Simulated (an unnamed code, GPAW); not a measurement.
# Dielectric function and optical constants of BaCd2N2 (model structure)

Aim: the dielectric function of BaCd2N2 (model structure), and the optical constants that follow from it. The structure is a model built here, which may or may not match a known phase. It was built so: All P replaced by N and Zn replaced by Cd in the I4/mmm structure of BaZn2P2. The cell is first relaxed with the unnamed code.

Calculated with GPAW 26.7.0; DFT, PBE, plane-wave PAW (GPAW data sets), scalar-relativistic, RPA, optical limit.

Report form: the programs' logs are mostly left out.

## (1) Starting point

Symmetry: I4/mmm, No. 139, tetragonal system. Conventional cell: a = 3.869 Å, b = 3.869 Å, c = 12.733 Å, α = 90.00°, β = 90.00°, γ = 90.00°. Nearest to Ba lie 8 N at 3.26 Å. Cd has 4 N at 2.39 Å nearest. Nearest to N lie 4 Cd at 2.39 Å and 4 Ba at 3.26 Å. All P replaced by N and Zn replaced by Cd in the I4/mmm structure of BaZn2P2. Farther neighbours and most contacts between anions are not listed.

## (2) Relaxation

The structure was built or cut out here, so it is relaxed before any spectrum is computed.

This step: DFT, PBE, plane-wave PAW, default files, scalar-relativistic, relaxation (unnamed code).

File input.yaml:

```yaml
crystal:
  lattice:
    - [-1.93425572, 1.93425572, 6.36634354]
    - [1.93425572, -1.93425572, 6.36634354]
    - [1.93425572, 1.93425572, -6.36634354]
  atoms:
    - { symbol: Ba, position: [0.0, 0.0, 0.0] }
    - { symbol: Cd, position: [0.25, 0.75, 0.5] }
    - { symbol: Cd, position: [0.75, 0.25, 0.5] }
    - { symbol: "N", position: [0.6393, 0.6393, 0.0] }
    - { symbol: "N", position: [0.3607, 0.3607, 0.0] }
kpoints:
  mp_grid: { grid: [8, 8, 8] }
scf:
  occupations: { method: fermi_dirac, width: 0.05 }
hamiltonian:
  xc: pbe
output:
  forces: true
  stress: true
relax:
  f_tol: 0.02
  max_steps: 50
  cell: {}
```

Started as:

```sh
$ dft run input.yaml --threads 1 --pin off --max-ram 4096MiB --backend cpu --events-out ev --progress --plain --runs-dir out
```

The job ended after 52 s (1 thread of Intel Xeon Platinum 8488C (Sapphire Rapids), shared host; peak memory 0.53 GiB).

The steps of the relaxation:

```csv
step,energy less that of the first step (eV),largest force component (eV/Å),pressure (GPa),volume (Å³)
1,0.0000,0.3983,0.62,95.27
2,-0.0909,0.1129,0.05,93.37
3,-0.0934,0.0164,-0.15,94.05
4,-0.0936,0.0075,-0.05,93.94
5,-0.0937,0.0006,0.00,93.90
6*,-0.0932,0.0014,-0.01,93.90
7,-0.0933,0.0003,0.00,93.88
8*,-0.0933,0.0003,0.00,93.88
```

Relaxation steps marked * repeat the geometry before them on a plane-wave basis chosen anew for their cell, so energy and pressure can jump there.

Forces are held to the 16 operations that the run works with; a distortion that breaks them can't arise in this run.

```csv
"conventional cell, symmetrised",before,after,change
a (Å),3.869,3.925,+1.5 %
b (Å),3.869,3.925,+1.5 %
c (Å),12.733,12.189,-4.3 %
volume (Å³/atom),19.05,18.78,-1.5 %
```

The atoms that moved most (Å, as changes of fractional coordinates times the final cell):

```csv
atom,dx,dy,dz,length
N4,0.000,0.000,-0.060,0.060
N5,0.000,0.000,0.060,0.060
```

The relaxed structure:

```
Ba Cd N
1.0
    -1.96240    1.96240    6.09433
     1.96240   -1.96240    6.09433
     1.96240    1.96240   -6.09433
Ba Cd N
1 2 2
Direct
  0.00000 0.00000 0.00000
  0.25000 0.75000 0.50000
  0.75000 0.25000 0.50000
  0.63438 0.63438 0.00000
  0.36562 0.36562 0.00000
```

The relaxation ends with a largest force component of 3.0e-4 eV/Å and a pressure of 0.00 GPa.

## (3) Ground state

The self-consistent density comes first; it also tells whether there is a gap, which decides the occupations and the need for a Drude term.

This step: DFT, PBE, plane-wave PAW (GPAW data sets), scalar-relativistic, ground state (GPAW 26.7.0).

File gs.py:

```python
from ase import Atoms
from ase.dft.bandgap import bandgap
from gpaw import GPAW, PW, FermiDirac

atoms = Atoms(['Ba', 'Cd', 'Cd', 'N', 'N'],
              cell=[[-1.962398035800, 1.962398035800, 6.094327825800],
                    [1.962398035800, -1.962398035800, 6.094327825800],
                    [1.962398035800, 1.962398035800, -6.094327825800]],
              scaled_positions=[[1.000000000000, 1.000000000000, 0.000000000000],
                                [0.250000000000, 0.750000000000, 0.500000000000],
                                [0.750000000000, 0.250000000000, 0.500000000000],
                                [0.634379091500, 0.634379091500, 1.000000000000],
                                [0.365620908500, 0.365620908500, 1.000000000000]],
              pbc=[True, True, True])
atoms.calc = GPAW(mode=PW(400), xc='PBE', kpts={'size': (8, 8, 8), 'gamma': True},
                  occupations=FermiDirac(0.05), maxiter=150, txt='gs.txt')
print('energy (eV)', atoms.get_potential_energy())
print('Fermi level (eV)', atoms.calc.get_fermi_level())
print('valence electrons', atoms.calc.get_number_of_electrons())
print('gap (eV)', bandgap(atoms.calc, output=None)[0])
print('direct gap (eV)', bandgap(atoms.calc, direct=True, output=None)[0])
atoms.calc.write('gs.gpw')
```

Started as:

```sh
$ OMP_NUM_THREADS=1 python gs.py
```

This step gave:

```
energy       : -15.57 eV
Fermi energy : 7.889 eV
electrons    : 44
```

There are states at the Fermi level within the smearing, so the occupations stay smeared and the carriers get a Drude term.

## (4) Bands for the response

At the fixed density, many empty bands are solved on the mesh of the response, since the spectrum sums over them.

This step: DFT, PBE, plane-wave PAW (GPAW data sets), scalar-relativistic, bands at fixed density (GPAW 26.7.0).

File nscf.py:

```python
from ase.dft.bandgap import bandgap
from gpaw import GPAW, FermiDirac

calc = GPAW('gs.gpw').fixed_density(kpts={'size': (12, 12, 12), 'gamma': True}, nbands=60, convergence={'bands': 54},
                                    occupations=FermiDirac(0.05), txt='nscf.txt')
print('gap (eV)', bandgap(calc, output=None)[0])
print('direct gap (eV)', bandgap(calc, direct=True, output=None)[0])
print('top band over the Fermi level (eV)', min(calc.get_eigenvalues(kpt=k)[53] for k in range(len(calc.get_ibz_k_points()))) - calc.get_fermi_level())
calc.write('full.gpw', mode='all')
```

Started as:

```sh
$ OMP_NUM_THREADS=1 python nscf.py
```

## (5) Dielectric function, RPA

Transitions between filled and empty bands, summed over the zone, give the optical response, so mesh, band count and broadening shape it.

The induced potential is part of this response.

This step: DFT, PBE, plane-wave PAW (GPAW data sets), scalar-relativistic, RPA, optical limit (GPAW 26.7.0).

File df.py:

```python
from gpaw.response.df import DielectricFunction

df = DielectricFunction('full.gpw', frequencies={'type': 'nonlinear', 'domega0': 0.03, 'omega2': 8},
                        ecut=30,
                        eta=0.15,
                        nbands=54,
                        rate=0.1,
                        txt='df.txt')
for direction in ['x', 'z']:
    df.get_dielectric_function(xc='RPA', direction=direction, filename=f'df_{direction}.csv')
```

Started as:

```sh
$ OMP_NUM_THREADS=1 python df.py
```

The Im ε has structure finer than the step of the table below, so its rows give means over 1 eV, whole bins alone (the curve runs from 0.305 to 21.5 eV). Peaks (eV: height): E ∥ x 1.7: 10.6, 3.7: 7.64, 6.1: 6.88; E ∥ z 3.7: 8.78, 6.8: 6.20, 10.6: 2.93.

Sum at mesh points, not converged in k. Table of Im ε by photon energy; means over each step:

```csv
photon energy (eV),E ∥ x,E ∥ z
1,4.87,4.73
2,7.97,5.93
3,6.30,7.06
4,7.00,6.18
5,5.26,2.40
6,6.19,4.20
7,4.75,4.98
8,3.33,2.79
9,2.60,2.00
10,2.01,2.32
11,1.40,2.58
12,1.05,1.71
13,0.961,1.64
14,0.977,1.23
15,1.03,1.13
16,0.935,1.03
17,0.933,1.06
18,0.934,0.950
19,0.925,0.769
20,1.04,0.755
```

Values under 1 per cm are given as 1; sum at mesh points, not converged in k. Absorption coefficient against photon energy:

```csv
photon energy (eV),E ∥ x (1/cm),E ∥ z (1/cm)
1.01,68595,73092
1.99,2.9e5,2.0e5
3.02,3.7e5,4.0e5
3.98,6.2e5,7.7e5
4.98,5.8e5,3.5e5
6.02,9.6e5,6.4e5
6.99,1.2e6,1.2e6
8.03,1.2e6,9.6e5
9.02,1.2e6,7.9e5
10.03,1.2e6,8.2e5
11.03,1.0e6,1.3e6
12.02,8.3e5,1.1e6
13.00,7.8e5,1.2e6
14.04,7.5e5,1.0e6
14.96,8.9e5,1.0e6
16.03,8.2e5,9.4e5
16.96,8.8e5,1.0e6
18.05,9.0e5,1.1e6
18.97,9.8e5,8.9e5
20.06,1.1e6,8.7e5
20.95,1.3e6,9.9e5
```

Sum at mesh points, not converged in k. Im ε, E ∥ x against photon energy; read off at these points:

```csv
photon energy (eV),without local fields,with local fields
0.50,4.41,4.31
1.00,4.87,4.62
1.50,8.68,7.99
1.70,11.3,10.6
2.00,8.29,7.85
2.50,5.85,5.44
3.00,7.06,6.43
3.50,7.94,7.21
3.72,8.37,7.64
4.00,7.84,7.22
4.50,6.28,5.69
5.00,5.70,4.87
5.50,6.61,5.82
6.00,7.21,6.52
6.07,7.31,6.79
6.50,5.59,5.61
7.00,4.73,4.81
7.50,3.90,3.99
8.00,3.28,3.30
8.50,3.00,2.94
9.00,2.58,2.59
9.50,2.31,2.33
10.00,1.95,2.04
10.50,1.63,1.69
11.00,1.32,1.36
11.50,1.12,1.18
12.00,0.974,1.02
12.50,1.01,1.03
13.00,0.934,0.958
13.50,0.989,0.943
14.00,1.39,0.975
14.50,1.66,1.03
15.00,1.59,1.05
15.50,1.53,0.949
16.00,1.47,0.927
16.50,1.46,0.945
17.00,1.32,0.960
17.50,1.81,0.916
18.00,2.42,0.924
18.16,2.52,0.927
18.50,2.28,0.907
19.00,1.37,0.979
19.50,1.20,0.860
20.00,0.922,1.05
20.50,0.727,1.20
21.00,0.626,1.06
```

Sum at mesh points, not converged in k. Reflectivity at normal incidence against photon energy; read off at these points:

```csv
photon energy (eV),E ∥ x (%),E ∥ z (%)
0.50,32.7,30.2
1.00,31.8,27.3
1.50,36.4,27.5
1.63,37.7,28.5
2.00,31.7,29.4
2.50,26.0,29.7
3.00,28.5,28.8
3.50,30.1,32.8
3.76,31.4,36.8
3.94,31.0,37.8
4.00,30.9,37.5
4.50,27.8,20.6
5.00,23.3,11.6
5.50,27.3,15.3
6.00,30.2,21.7
6.33,34.1,23.9
6.50,33.4,25.5
7.00,33.6,34.4
7.50,31.9,27.9
8.00,31.9,22.6
8.50,28.3,19.8
9.00,28.5,15.0
9.50,26.6,11.7
10.00,26.8,12.4
10.50,25.8,18.3
11.00,24.6,22.0
11.50,20.4,20.8
12.00,15.5,18.1
12.50,12.4,14.0
13.00,10.7,18.2
13.50,8.35,16.0
14.00,6.73,13.5
14.50,7.64,11.7
15.00,8.73,11.3
15.50,7.40,10.4
16.00,6.64,8.85
16.50,6.53,8.72
17.00,6.67,9.04
17.50,5.81,9.82
18.00,6.22,10.2
18.50,5.97,9.21
19.00,6.40,6.89
19.50,5.37,6.23
20.00,5.89,5.75
20.50,8.80,5.20
21.00,9.14,6.00
```

Sum at mesh points, not converged in k. The loss function −Im 1/ε at q → 0 by energy loss; read off at these points:

```csv
energy loss (eV),E ∥ x,E ∥ z
0.50,0.0253,0.0432
1.00,0.0305,0.0475
1.50,0.0359,0.0467
2.00,0.0869,0.0608
2.50,0.0885,0.0800
3.00,0.0841,0.0964
3.50,0.0937,0.100
4.00,0.118,0.154
4.50,0.160,0.352
4.56,0.166,0.365
5.00,0.149,0.239
5.50,0.148,0.148
6.00,0.141,0.135
6.50,0.178,0.149
7.00,0.205,0.183
7.50,0.244,0.290
8.00,0.285,0.343
8.50,0.330,0.442
9.00,0.367,0.488
9.50,0.413,0.430
10.00,0.462,0.332
10.50,0.556,0.318
11.00,0.691,0.378
11.50,0.838,0.504
12.00,0.979,0.597
12.50,0.922,0.543
13.00,0.950,0.594
13.50,0.862,0.751
14.00,0.732,0.786
14.50,0.746,0.822
15.00,0.786,0.802
15.15,0.817,0.818
15.50,0.801,0.858
16.00,0.768,0.810
16.50,0.743,0.783
17.00,0.740,0.786
17.50,0.709,0.837
18.00,0.738,0.930
18.50,0.733,1.02
18.62,0.718,1.05
19.00,0.703,0.954
19.33,0.762,0.931
19.50,0.722,0.909
20.00,0.592,0.873
20.50,0.674,0.778
21.00,0.801,0.813
```

Optical constants at common wavelengths, from n + ik = √ε:

```csv
wavelength (nm),n x,k x,R (%) x,1/α x,n z,k z,R (%) z,1/α z
1550,3.48,0.602,31.9,205 nm,3.00,0.849,28.2,145 nm
1064,3.49,0.689,32.3,123 nm,3.03,0.729,27.8,116 nm
800,3.69,1.224,37.2,52 nm,3.04,0.739,27.9,86 nm
532,2.55,1.200,27.4,35 nm,2.87,1.182,29.9,36 nm
405,2.69,1.205,28.6,27 nm,2.58,1.290,28.7,25 nm
308,2.31,1.557,31.0,16 nm,1.65,1.868,37.2,13 nm
248,2.09,1.164,23.3,17 nm,1.60,0.693,11.6,28 nm
```

In reflection the computed colour is grey: x = 0.320, y = 0.331, luminous reflectivity 29 %.

## (6) Summary of results

In words: At this level (PBE, RPA) BaCd2N2 is a metal. The mesh is too coarse to trust the carriers' weight, the reflectivity or the colour to better than tens of per cent. The cell shrank by 1.5 % in volume. In reflection the computed colour is grey: x = 0.320, y = 0.331, luminous reflectivity 29 %. The carriers' damping of 0.1 eV is typed, not computed; it shapes the response at the lowest energies. Spin-orbit coupling is left out although heavy atoms are present. The curves end at 21 eV, about where the summed bands run out. In this version of GPAW the matrix elements of the optical limit are incomplete, which can lower ε − 1 by up to a tenth where first-row anions or d states rule, and shift it by more in d metals. GPAW's carrier term has the form −ωp²/(ω + i·rate)², which damps like twice the rate and fails at low energy, so the curves leave the lowest energies out. The sum runs over mesh points 0.19 Å⁻¹ apart with no interpolation, so peaks are partly noise of the mesh, and the Drude plasma energy, a sum over the Fermi surface, isn't converged.

[Machine, clock and banner lines and Python warnings are left out of the logs.]

[Logs are printed without paths, hosts, clocks, repeated set-up lines and the standing remarks that a program may print on its own settings, such as how far it seeks lower states.]

[Hosts, paths, dates, database ids (printed as entryN), source tags and the programs' standing remarks are cut or masked in the printed files.]
